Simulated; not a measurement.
**The vacancy V_Si in SiC (F-43m) at charge −1**

Aim: the structure, spin and electronic states of V_Si in SiC (F-43m) with charge −1. The model is a cell of 64 host atoms with 1 Si taken out.

Calculated with an electronic-structure code; plane-wave PAW DFT, r2SCAN; relaxation and single points of a defect supercell at fixed charge in a uniform background.

**1. The starting structure**

The cell holds 63 atoms: 31 Si and 32 C. Cell: a = 8.713 Å, b = 8.713 Å, c = 8.713 Å, α = 90.0°, β = 90.0°, γ = 90.0°. It derives from SiC (space group F-43m). Nearest the centre at fractional (0.500, 0.500, 0.500): C31 at 1.89 Å, C46 at 1.89 Å, C53 at 1.89 Å, C8 at 1.89 Å, Si27 at 3.08 Å, Si28 at 3.08 Å, Si19 at 3.08 Å, Si12 at 3.08 Å. The cell carries charge −1.

As a file:

```xyz
63
Lattice="8.7132 0.0000 0.0000 0.0000 0.0000 -8.7132 0.0000 8.7132 0.0000" Properties=species:S:1:pos:R:3 pbc="T T T"
Si    0.0000    0.0000    0.0000
Si    0.0000    2.1783   -2.1783
Si    2.1783    2.1783    0.0000
Si    2.1783    0.0000   -2.1783
C     1.0891    3.2674   -1.0891
C     1.0891    1.0891   -3.2674
C     3.2674    1.0891   -1.0891
C     3.2674    3.2674   -3.2674
Si    0.0000    4.3566    0.0000
Si    0.0000    6.5349   -2.1783
Si    2.1783    6.5349    0.0000
Si    2.1783    4.3566   -2.1783
C     1.0891    7.6240   -1.0891
C     1.0891    5.4457   -3.2674
C     3.2674    5.4457   -1.0891
C     3.2674    7.6240   -3.2674
Si    0.0000    0.0000   -4.3566
Si    0.0000    2.1783   -6.5349
Si    2.1783    2.1783   -4.3566
Si    2.1783    0.0000   -6.5349
C     1.0891    3.2674   -5.4457
C     1.0891    1.0891   -7.6240
C     3.2674    1.0891   -5.4457
C     3.2674    3.2674   -7.6240
Si    0.0000    4.3566   -4.3566
Si    0.0000    6.5349   -6.5349
Si    2.1783    6.5349   -4.3566
Si    2.1783    4.3566   -6.5349
C     1.0891    7.6240   -5.4457
C     1.0891    5.4457   -7.6240
C     3.2674    5.4457   -5.4457
C     3.2674    7.6240   -7.6240
Si    4.3566    0.0000    0.0000
Si    4.3566    2.1783   -2.1783
Si    6.5349    2.1783    0.0000
Si    6.5349    0.0000   -2.1783
C     5.4457    3.2674   -1.0891
C     5.4457    1.0891   -3.2674
C     7.6240    1.0891   -1.0891
C     7.6240    3.2674   -3.2674
Si    4.3566    4.3566    0.0000
Si    4.3566    6.5349   -2.1783
Si    6.5349    6.5349    0.0000
Si    6.5349    4.3566   -2.1783
C     5.4457    7.6240   -1.0891
C     5.4457    5.4457   -3.2674
C     7.6240    5.4457   -1.0891
C     7.6240    7.6240   -3.2674
Si    4.3566    0.0000   -4.3566
Si    4.3566    2.1783   -6.5349
Si    6.5349    2.1783   -4.3566
Si    6.5349    0.0000   -6.5349
C     5.4457    3.2674   -5.4457
C     5.4457    1.0891   -7.6240
C     7.6240    1.0891   -5.4457
C     7.6240    3.2674   -7.6240
Si    4.3566    6.5349   -6.5349
Si    6.5349    6.5349   -4.3566
Si    6.5349    4.3566   -6.5349
C     5.4457    7.6240   -5.4457
C     5.4457    5.4457   -7.6240
C     7.6240    5.4457   -5.4457
C     7.6240    7.6240   -7.6240
```

Known beforehand: the electronic dielectric constant, 7.06, and the static one, 10.43, computed on the host (DFPT, PBEsol, on the r2SCAN cell), and a cell off the functional's own equilibrium shifts the ionic part.

The cell's shortest repeat is 8.7 Å.

The total moment is held at 1 μB.

**2. Relaxing the atoms, r2SCAN**

Each atom starts 0.05 Å or so off its site in a random direction: a symmetric start keeps its symmetry, and would miss off-centre moves and Jahn–Teller distortions. Forces are taken at one point at (¼, ¼, ¼). The cell holds 1 electron more than the neutral one, with a uniform background that keeps it neutral on the whole. The electron count is odd, so at least one spin is unpaired; this run locks the moment at 1 μB.

Input file qm1_M1.relax/input.yaml:

```yaml
crystal:
  lattice:
    - [4.35659249, 0.0, 0.0]
    - [0.0, 0.0, -4.35659249]
    - [0.0, 4.35659249, 0.0]
  atoms:
    - { symbol: Si, position: [0.0, 0.0, 0.0] }
    - { symbol: Si, position: [0.0, 0.5, 0.5] }
    - { symbol: Si, position: [0.5, 0.0, 0.5] }
    - { symbol: Si, position: [0.5, 0.5, 0.0] }
    - { symbol: C, position: [0.25, 0.25, 0.75] }
    - { symbol: C, position: [0.25, 0.75, 0.25] }
    - { symbol: C, position: [0.75, 0.25, 0.25] }
    - { symbol: C, position: [0.75, 0.75, 0.75] }
  supercell: [2, 2, 2]
  defects: [{ vacancy: 56 }]
total_charge: -1
basis:
  ecutwfc: 500
  xc_grid: 2
hamiltonian:
  xc: r2scan
  pseudopotentials: { kind: paw, paw: { folder: soft_1 } }
kpoints:
  mp_grid: { grid: [1, 1, 1], shift: [0.25, 0.25, 0.25] }
magnetization:
  spin_polarized: true
  initial_magnetization: 1
  spin_locking: { lock_magnetization: hard }
scf:
  occupations: { method: fixed }
  max_iter: 100
output:
  forces: true
  charged_corrections: { epsilon: 7.06, static_epsilon: 10.43 }
relax:
  f_tol: 0.02
  max_steps: 80
  random_displacement: { amplitude: 0.05, seed: 4994 }
checkpoint:
  write: "../qm1_M1.relax.run"
  compress: false
  write_wavefunctions: true
  write_every: 100000
```

The run is started by

```sh
$ dft run input.yaml --threads 8 --pin off --max-ram 15073MiB --backend cpu --events-out ev --progress --plain --runs-dir out
```

Numbers of over 12 decimals in the logs are rounded to 6 here.

What it wrote:

```text
[... repeated set-up lines and file paths are left out, and long positions are rounded to six places ...]
Warning: This run holds its total moment fixed (magnetization.spin_locking.lock_magnetization: hard) and mixes its density by anderson or broyden (scf.mixing.algorithm, typed or taken by auto). [...]
Engine: dft, aarch64-unknown-linux-gnu
Pseudopotentials: kind: paw
Pseudopotential: Si, paw, valence charge 4, recommended cutoff 500 eV (meta_gga), soft_1/Si.paw
Pseudopotential: C, paw, valence charge 4, recommended cutoff 500 eV (meta_gga), soft_1/C.paw
Functional definition: r2SCAN
  parameter k0 = 0.174
  parameter k1 = 0.065
  parameter a1 = 4.9479
  exchange = r2scan_x(k0 = k0, k1 = k1, a1 = a1)
  correlation = r2scan_c
Crystal: 63 atoms, lattice volume = 661.501 Å³
Basis set: ecut = 500 eV, 16831 PW (Γ), exchange–correlation on 128×128×128 points (8 copies of the dense FFT grid, shifted against one another)
Bands: 190, of which v1, the nominal top of the filled ones, is band 127 counted from 1 (126 counted from 0)
Symmetry: 1 space group operations
k-points: 1
Non-local potential: Si, projectors of the file, l = 0: 2, l = 1: 2, l = 2: 1
Non-local potential: C, projectors of the file, l = 0: 2, l = 1: 2, l = 2: 1
PAW form: soft (Blöchl's): semilocal exchange-correlation on the pseudo side does not see the compensation charge
PAW frozen core: Si, regenerated for the run's functional (the file was generated under x = pbe(κ = 0.804, μ = 0.219515), c = pbe(β = 0.066725))
PAW frozen core: C, regenerated for the run's functional (the file was generated under x = pbe(κ = 0.804, μ = 0.219515), c = pbe(β = 0.066725))
PAW one-centre angular grid: Si, 302 points (default); XC on 160 Gauss nodes
PAW one-centre angular grid: C, 302 points (default); XC on 219 of its mesh's 2255 points in the sphere
Initial density: superposition of atomic densities (chi_scale 0.1, normalization cell)
Starting moments: Σ|m| = 1 μB on 63 of 63 sites
Initial wavefunctions: pseudopotential atomic-orbital guess
Functional: x = r2scan, c = r2scan; τ floored in thin density (d = 2e-4 eV/Å³)
SCF iter   1: F=—  HF=-27902.491623 eV  |F-HF|=—  |Δ(HF+E_count)|=         —  Δρ=7.07e-2 (↑7.07e-2 ↓7.04e-2)  dr2=1.63e2  dr2_τ=4.27e0  dr2_m=1.65e-1  M=1.000 μB ∫|m|=1.012 μB  β_m=1.20  ethr=3.10e-3  ⟨swp⟩=5.0  Hψ=1318  notcnv=0  defer=118
preconditioner: auto → Resta (q_TF=auto, 2.324 Å⁻¹)  ε∞=3.9  [insulator: Δε(μ)=0.196 eV  Ē_g=13.519 eV  n_scr=146 (ndim 8)  ℏωp=23.0 eV  f_vac=0.000  ε∞_Penn≈3.9]
spin=Collinear: Resta preconditioning applied to the charge; magnetization (m = ρ↑ − ρ↓) channel mixes plain (no charge-response kernel on spin).
SCF iter   2: F=—  HF=-27871.989764 eV  |F-HF|=—  |Δ(HF+E_count)|=    3.05e1  Δρ=4.32e-2 (↑4.32e-2 ↓4.18e-2)  dr2=5.83e1  dr2_τ=3.06e-1  dr2_m=1.59e-1  M=1.000 μB ∫|m|=2.217 μB  β_m=1.20  ethr=3.10e-3  ⟨swp⟩=3.0  Hψ=658  notcnv=0  defer=122  κ⁻¹=1.0e0(r=1)
SCF iter   3: F=—  HF=-27862.899769 eV  |F-HF|=—  |Δ(HF+E_count)|=    9.09e0  Δρ=2.26e-2 (↑2.26e-2 ↓2.06e-2)  dr2=1.26e1  dr2_τ=3.35e-1  dr2_m=1.19e-1  M=1.000 μB ∫|m|=2.374 μB  β_m=1.20  ethr=3.10e-3  ⟨swp⟩=3.5  Hψ=534  notcnv=0  defer=119  κ⁻¹=6.1e-1(r=2)
SCF iter   4: F=—  HF=-27862.586899 eV  |F-HF|=—  |Δ(HF+E_count)|=   3.13e-1  Δρ=1.42e-2 (↑1.42e-2 ↓1.24e-2)  dr2=3.95e0  dr2_τ=2.20e-2  dr2_m=3.94e-2  M=1.000 μB ∫|m|=2.515 μB  β_m=1.20  ethr=3.10e-3  ⟨swp⟩=2.0  Hψ=567  notcnv=0  defer=122  κ⁻¹=1.6e-2(r=3)
SCF iter   5: F=—  HF=-27862.802243 eV  |F-HF|=—  |Δ(HF+E_count)|=   2.15e-1  Δρ=7.40e-3 (↑7.40e-3 ↓7.15e-3)  dr2=8.63e-1  dr2_τ=4.97e-3  dr2_m=1.55e-2  M=1.000 μB ∫|m|=2.689 μB  β_m=1.20  ethr=1.56e-3  ⟨swp⟩=2.5  Hψ=463  notcnv=0  defer=122  κ⁻¹=4.0e-3(r=4)
SCF iter   6: F=—  HF=-27863.047280 eV  |F-HF|=—  |Δ(HF+E_count)|=   2.45e-1  Δρ=3.99e-3 (↑2.25e-3 ↓3.99e-3)  dr2=3.11e-1  dr2_τ=3.30e-3  dr2_m=1.46e-2  M=1.000 μB ∫|m|=2.941 μB  β_m=1.20  ethr=3.41e-4  ⟨swp⟩=3.5  Hψ=534  notcnv=0  defer=123  κ⁻¹=1.7e-3(r=5)
SCF iter   7: F=—  HF=-27863.092257 eV  |F-HF|=—  |Δ(HF+E_count)|=   4.50e-2  Δρ=3.50e-3 (↑1.61e-3 ↓3.50e-3)  dr2=2.70e-1  dr2_τ=1.79e-3  dr2_m=1.06e-2  M=1.000 μB ∫|m|=3.010 μB  β_m=1.20  ethr=1.23e-4  ⟨swp⟩=3.0  Hψ=530  notcnv=0  defer=123  κ⁻¹=1.3e-4(r=6)
SCF iter   8: F=—  HF=-27863.118118 eV  |F-HF|=—  |Δ(HF+E_count)|=   2.59e-2  Δρ=2.04e-3 (↑1.33e-3 ↓2.04e-3)  dr2=1.37e-1  dr2_τ=6.48e-4  dr2_m=1.57e-3  M=1.000 μB ∫|m|=3.083 μB  β_m=1.20  ethr=1.07e-4  ⟨swp⟩=3.0  Hψ=487  notcnv=0  defer=123  κ⁻¹=3.7e-5(r=7)
SCF iter   9: F=—  HF=-27863.110273 eV  |F-HF|=—  |Δ(HF+E_count)|=   7.84e-3  Δρ=9.87e-4 (↑9.87e-4 ↓7.75e-4)  dr2=2.44e-2  dr2_τ=1.40e-4  dr2_m=6.32e-4  M=1.000 μB ∫|m|=3.082 μB  β_m=1.20  ethr=5.41e-5  ⟨swp⟩=3.0  Hψ=537  notcnv=0  defer=123  κ⁻¹=2.3e-5(r=8)
SCF iter  10: F=—  HF=-27863.119278 eV  |F-HF|=—  |Δ(HF+E_count)|=   9.00e-3  Δρ=4.92e-4 (↑4.15e-4 ↓4.92e-4)  dr2=4.53e-3  dr2_τ=4.03e-5  dr2_m=3.20e-4  M=1.000 μB ∫|m|=3.066 μB  β_m=1.20  ethr=9.63e-6  ⟨swp⟩=3.5  Hψ=486  notcnv=0  defer=123  κ⁻¹=1.6e-5(r=8)
SCF iter  11: F=—  HF=-27863.121578 eV  |F-HF|=—  |Δ(HF+E_count)|=   2.30e-3  Δρ=3.06e-4 (↑2.58e-4 ↓3.06e-4)  dr2=1.46e-3  dr2_τ=9.55e-6  dr2_m=8.31e-5  M=1.000 μB ∫|m|=3.066 μB  β_m=1.20  ethr=1.79e-6  ⟨swp⟩=3.0  Hψ=570  notcnv=0  defer=123  κ⁻¹=3.7e-5(r=8)
SCF iter  12: F=—  HF=-27863.122701 eV  |F-HF|=—  |Δ(HF+E_count)|=   1.12e-3  Δρ=1.43e-4 (↑1.15e-4 ↓1.43e-4)  dr2=4.61e-4  dr2_τ=2.70e-6  dr2_m=6.48e-6  M=1.000 μB ∫|m|=3.061 μB  β_m=1.20  ethr=5.76e-7  ⟨swp⟩=3.0  Hψ=531  notcnv=0  defer=123  κ⁻¹=2.7e-5(r=8)
SCF iter  13: F=—  HF=-27863.122826 eV  |F-HF|=—  |Δ(HF+E_count)|=   1.24e-4  Δρ=5.79e-5 (↑4.03e-5 ↓5.79e-5)  dr2=8.89e-5  dr2_τ=4.90e-7  dr2_m=2.68e-6  M=1.000 μB ∫|m|=3.061 μB  β_m=1.20  ethr=1.82e-7  ⟨swp⟩=2.5  Hψ=479  notcnv=0  defer=123  κ⁻¹=1.5e-5(r=8)
SCF iter  14: F=—  HF=-27863.122836 eV  |F-HF|=—  |Δ(HF+E_count)|=   1.01e-5  Δρ=1.95e-5 (↑1.95e-5 ↓1.94e-5)  dr2=1.24e-5  dr2_τ=5.54e-8  dr2_m=2.75e-7  M=1.000 μB ∫|m|=3.060 μB  β_m=1.20  ethr=3.52e-8  ⟨swp⟩=2.5  Hψ=538  notcnv=0  defer=123  κ⁻¹=8.3e-5(r=8)
SCF iter  15: F=-27863.122844 eV  HF=-27863.122842 eV  |F-HF|=2.20e-6  |Δ(HF+E_count)|=   6.19e-6  Δρ=9.58e-6 (↑9.58e-6 ↓9.07e-6)  dr2=1.75e-6  dr2_τ=1.48e-8  dr2_m=6.05e-8  M=1.000 μB ∫|m|=3.060 μB  ethr=3.95e-9  ⟨swp⟩=4.0  Hψ=898  notcnv=0
SCF 1 converged in 15 iterations: F = -27863.122844 eV  dr2 = 1.75e-6
  greatest PAW one-centre occupation: 0.702 electrons in one spin orbital (limit 2), on the C atom at site 52 (counted from 0), in its partial waves of l = 0
[...]
SCF iter   4: F=—  HF=-27865.905927 eV  |F-HF|=—  |Δ(HF+E_count)|=   1.82e-6  Δρ=4.03e-5 (↑3.55e-5 ↓4.03e-5)  dr2=3.37e-5  dr2_τ=1.96e-7  dr2_m=9.00e-7  M=1.000 μB ∫|m|=3.128 μB  β_m=1.20  ethr=5.39e-8  ⟨swp⟩=2.5  Hψ=466  notcnv=0  defer=118  κ⁻¹=2.0e-2(r=3)
SCF iter   5: F=—  HF=-27865.906284 eV  |F-HF|=—  |Δ(HF+E_count)|=   3.56e-4  Δρ=1.85e-5 (↑1.80e-5 ↓1.85e-5)  dr2=9.18e-6  dr2_τ=3.27e-8  dr2_m=8.69e-8  M=1.000 μB ∫|m|=3.128 μB  β_m=1.20  ethr=1.33e-8  ⟨swp⟩=2.5  Hψ=507  notcnv=0  defer=118  κ⁻¹=7.1e-3(r=4)
SCF iter   6: F=—  HF=-27865.906285 eV  |F-HF|=—  |Δ(HF+E_count)|=   1.31e-6  Δρ=9.61e-6 (↑7.04e-6 ↓9.61e-6)  dr2=1.79e-6  dr2_τ=2.45e-8  dr2_m=1.32e-7  M=1.000 μB ∫|m|=3.128 μB  β_m=1.20  ethr=3.63e-9  ⟨swp⟩=2.0  Hψ=490  notcnv=0  defer=118  κ⁻¹=1.4e-3(r=5)
SCF iter   7: F=—  HF=-27865.906286 eV  |F-HF|=—  |Δ(HF+E_count)|=   6.94e-7  Δρ=5.72e-6 (↑5.01e-6 ↓5.72e-6)  dr2=8.30e-7  dr2_τ=6.76e-9  dr2_m=2.67e-8  M=1.000 μB ∫|m|=3.128 μB  β_m=1.20  ethr=7.09e-10  ⟨swp⟩=2.5  Hψ=504  notcnv=0  defer=118  κ⁻¹=1.1e-4(r=6)
SCF iter   8: F=—  HF=-27865.906286 eV  |F-HF|=—  |Δ(HF+E_count)|=   3.41e-7  Δρ=2.71e-6 (↑2.14e-6 ↓2.71e-6)  dr2=1.06e-7  dr2_τ=7.13e-10  dr2_m=3.86e-9  M=1.000 μB ∫|m|=3.128 μB  β_m=1.20  ethr=3.28e-10  ⟨swp⟩=2.5  Hψ=511  notcnv=0  defer=118  κ⁻¹=3.8e-5(r=7)
SCF iter   9: F=-27865.906286 eV  HF=-27865.906286 eV  |F-HF|=1.04e-8  |Δ(HF+E_count)|=   7.95e-8  Δρ=9.49e-7 (↑8.59e-7 ↓9.49e-7)  dr2=1.64e-8  dr2_τ=1.20e-10  dr2_m=4.56e-10  M=1.000 μB ∫|m|=3.128 μB  ethr=3.95e-11  ⟨swp⟩=4.0  Hψ=1051  notcnv=0
SCF 12 converged in 9 iterations: F = -27865.906286 eV  dr2 = 1.64e-8
relax step  12: F+E_penalty+E_count = -27865.90628629 eV  Δ(F+E_penalty+E_count) = -2.038e-4 eV  max|allowed force component| = 1.179e-2 eV/Å  Δτ_max = 0.0066 Å  (9 SCF iters, accepted)
NSCF: frozen V_eff on 1 k-points
the band table was solved once a step of the walk had ended and its energy, with any forces and stress, was formed, with the checks that follow a solve (2149 applications of the Hamiltonian). They found nothing against the state; [...]
iter 1 solved again at ethr=6.53e-12 eV; its pass at ethr=3.10e-3 eV (dr2=1.65e-8 eV) is discarded
SCF iter   1: F=—  HF=-27865.906286 eV  |F-HF|=—  |Δ(HF+E_count)|=         —  Δρ=9.48e-7 (↑8.58e-7 ↓9.48e-7)  dr2=1.64e-8  dr2_τ=1.20e-10  dr2_m=4.53e-10  M=1.000 μB ∫|m|=3.128 μB  β_m=1.20  ethr=6.53e-12  ⟨swp⟩=1.0  Hψ=1058  notcnv=0
SCF iter   2: F=-27865.906286 eV  HF=-27865.906286 eV  |F-HF|=6.44e-9  |Δ(HF+E_count)|=   6.51e-9  Δρ=6.96e-7 (↑6.45e-7 ↓6.96e-7)  dr2=9.43e-9  dr2_τ=4.87e-11  dr2_m=6.31e-11  M=1.000 μB ∫|m|=3.128 μB  ethr=6.50e-12  ⟨swp⟩=3.0  Hψ=844  notcnv=0
SCF 13 converged in 2 iterations: F = -27865.906286 eV  dr2 = 9.43e-9
NSCF: frozen V_eff on 1 k-points
the band table was solved once a step of the walk had ended and its energy, with any forces and stress, was formed, with the checks that follow a solve (1350 applications of the Hamiltonian). They found nothing against the state; [...]
SCF converged after 2 iterations
Stability not checked: this state was not tested for a lower state beside it, because the mixer in use, unlike msr1, does not test its closes by its own steps (another_mixer; see scf.mixing.algorithm and scf.lower_state_search)
Magnetization: 1.0000 μB (127.0000 up, 126.0000 down)
Absolute magnetization: 3.1358 μB (∫|ρ↑−ρ↓|, with the PAW one-centre terms)
Spin contamination: 1.0145 ħ² per cell (⟨S²⟩ above its minimum at these occupations)
Per-site moments (μB) at R_I (Å): [(-4.0808903606920957e-5, 0.777094), (-0.000193113, 0.776789), (-0.000192119, 0.776798), [... 60 left out ...]
Free energy (F): -27865.906286 eV
Harris-Foulkes:  -27865.906286 eV  (|F-HF|=6.44e-9)
Internal energy: -27865.906286 eV  (E = F + TS)
E sigma→0 (E₀):  -27865.906286 eV
Fermi energy:    9.860141 (↑ 9.553991, ↓ 9.860141) eV
--- Per-component energies (eV) ---
  E_band       = 731.560148
  E_kinetic    = 4245.995496
  E_local      = -3254.562552  (includes V_loc(G=0)·N_el)
  E_nonlocal   = 1393.582981
  E_hartree    = 1099.315001
  E_xc         = -3199.016029
  E_vxc        = -3726.212600  (∫ρ·V_xc dr)
  E_paw        = -19320.113151  (= ΣΔE_a)
  E_vpaw       = -299.563974  (= ΣTr[D̂ρ^β])
  E_aug_tail   = 0.000451  (compensation charges beyond the density's cutoff)
  E_vtau       = 173.690396  (kinetic-family band-sum trace: ∫τ·v_τ [+ j·A + Jᵃ·Aᵃ] dr)
  E_ewald      = -8827.946293
  E_core_change = -3.162190  (= ΣΔE_core)
  E_smearing   = -0.000000  (= −TS)
  E_closure    = 0.000000  (closes the sum)
  E_deformation_potential = -17.698271  (in the stress; not in F)
  Σ components = -27865.906286   (vs F -27865.906286, Δ=0.00e0)
--- Forces (eV/Å), atoms counted from 1 ---
  atom   1  Si     0.00115744     0.00099041     0.00020690
  atom   2  Si     0.00320080     0.00337741    -0.00143673
  [... 5 atoms left out ...]
  atom   8  C      0.00201091     0.00343669    -0.00307101
  [... 3 atoms left out ...]
  atom  12  Si     0.00463592    -0.01197361    -0.00528532
  [... 6 atoms left out ...]
  atom  19  Si     0.00528804     0.00031569     0.01091838
  [... 7 atoms left out ...]
  atom  27  Si     0.00381486     0.00024531    -0.00171534
  atom  28  Si     0.00419627     0.00124521    -0.00066351
  [... 2 atoms left out ...]
  atom  31  C      0.00247701     0.00252180    -0.00229015
  [... 12 atoms left out ...]
  atom  44  Si     0.00122104     0.00086036    -0.00320345
  [... 1 atom left out ...]
  atom  46  C      0.00279696     0.00200147    -0.00225818
  [... 3 atoms left out ...]
  atom  50  Si     0.00407798     0.00045313     0.00179534
  [... 2 atoms left out ...]
  atom  53  C     -0.00128903     0.00491942     0.00229291
  [... 10 atoms left out ...]
  max |Σ_I F_I| component: 1.04e-2 eV/Å
--- Charged-cell corrections in eV (Makov–Payne, q = -1.000 e, ε = 10.430) ---
  F (periodic)     = -27865.906286  (uncorrected; the corrections below are reported, never added to it)
  E_corr1          = +0.224784  (monopole, q²α_M/2εL)
  F Makov-Payne    = -27865.681502  (F + E_corr1; no measured alignment; for a localised charge, not one spread in a band: unchecked)
  no potential alignment in this run, which stands beside a crystal: run the host's input off dft write-host-input, and read the two finished runs by dft place-levels (neither reads a slab, a wire or a sheet, whose cell leaves a vacuum)
--- Band table (eV) ---
  k-point 0 ↑: bands = ["-6.8367", "-6.0557", "-6.0428", "-5.9158", [... 182 left out ...] "17.7267", "17.7480", "17.7937", "17.8078"]
  k-point 0 ↓: bands = ["-6.8238", "-6.0623", "-6.0311", "-5.8797", [... 182 left out ...] "17.7519", "17.7537", "17.7995", "17.8304"]
--- Relaxed structure (12 steps of the walk, 8 accepted, 0 SCFs on fresh bases) ---
  F+E_penalty+E_count = -27865.90628629 eV   max|allowed force component| = 1.179e-2 eV/Å
  atoms:
    - { symbol: Si, position: [0.000809, -0.000628, 0.001125] }
    - { symbol: Si, position: [0.001482, 0.249400, 0.251439] }
    [... 5 atoms left out ...]
    - { symbol: C, position: [0.363754, 0.362293, 0.365090] }
    [... 3 atoms left out ...]
    - { symbol: Si, position: [0.251618, 0.250156, 0.502530] }
    [... 6 atoms left out ...]
    - { symbol: Si, position: [0.251160, 0.499983, 0.252317] }
    [... 7 atoms left out ...]
    - { symbol: Si, position: [0.252630, 0.499098, 0.749259] }
    - { symbol: Si, position: [0.252481, 0.747035, 0.500904] }
    [... 2 atoms left out ...]
    - { symbol: C, position: [0.366317, 0.632598, 0.634588] }
    [... 12 atoms left out ...]
    - { symbol: Si, position: [0.748456, 0.251061, 0.500923] }
    [... 1 atom left out ...]
    - { symbol: C, position: [0.633981, 0.364922, 0.634538] }
    [... 3 atoms left out ...]
    - { symbol: Si, position: [0.499451, 0.749710, 0.251146] }
    [... 2 atoms left out ...]
    - { symbol: C, position: [0.640273, 0.638800, 0.362273] }
    [... 10 atoms left out ...]
```

Elapsed: 4.8 min, on 8 threads of Arm Neoverse N1, shared host; peak memory 2.1 GiB; 36 min of CPU time.

Relaxation path:

```tsv
step	energy less that of the first step (eV)	largest force component (eV/Å)
1	0.0000	2.3342
2	-2.1568	1.2148
3	-2.7390	0.4928
4	-2.7347	0.4228
5	-2.7749	0.0612
6	-2.7762	0.0632
7	-2.5691	1.1508
8	-2.7742	0.1849
9	-2.7805	0.0640
10	-2.7737	0.1856
11	-2.7832	0.0295
12	-2.7834	0.0118
```

Relaxation steps 4, 7, 8, 10 were tried and not accepted.

The atoms that moved most (Å, from the sites as typed, ahead of the random displacement, the mean shift of all atoms taken out):

```tsv
atom	dx	dy	dz	length
C53	0.127	-0.119	-0.126	0.215
C8	-0.104	-0.095	0.105	0.176
C31	-0.082	0.075	-0.072	0.133
C46	0.072	0.075	0.082	0.132
Si44	-0.020	0.000	-0.015	0.025
Si28	0.015	0.000	0.020	0.025
Si42	-0.002	-0.015	-0.017	0.022
Si27	0.016	-0.015	0.002	0.022
```

The largest force component ends at 0.0118 eV/Å, within the tolerance of 0.02 eV/Å. The energy fell by 2.78 eV, counted from the randomly displaced start.

The atoms nearest to the centre after the run:

```tsv
atom	distance (Å)
C31	2.017
C46	2.030
C8	2.057
C53	2.097
Si28	3.047
Si19	3.059
Si27	3.060
Si57	3.062
Si44	3.065
Si34	3.068
Si42	3.068
Si12	3.070
Si58	3.071
Si50	3.072
Si51	3.081
Si59	3.092
```

(Part 1 of 2 ends here.)

[Logs are printed without paths, hosts, clocks, repeated set-up lines and the standing remarks that a program may print on its own settings, such as how far it seeks lower states.]

[Hosts, paths, dates, database ids (printed as entryN), source tags and the programs' standing remarks are cut or masked in the printed files.]

[A defect's name tells the site on which it was built; relaxed atoms can leave that site.]

[For some hosts the program warned that the k-mesh of the response run may be too coarse for force constants and the static dielectric constant; such warnings are not shown here.]
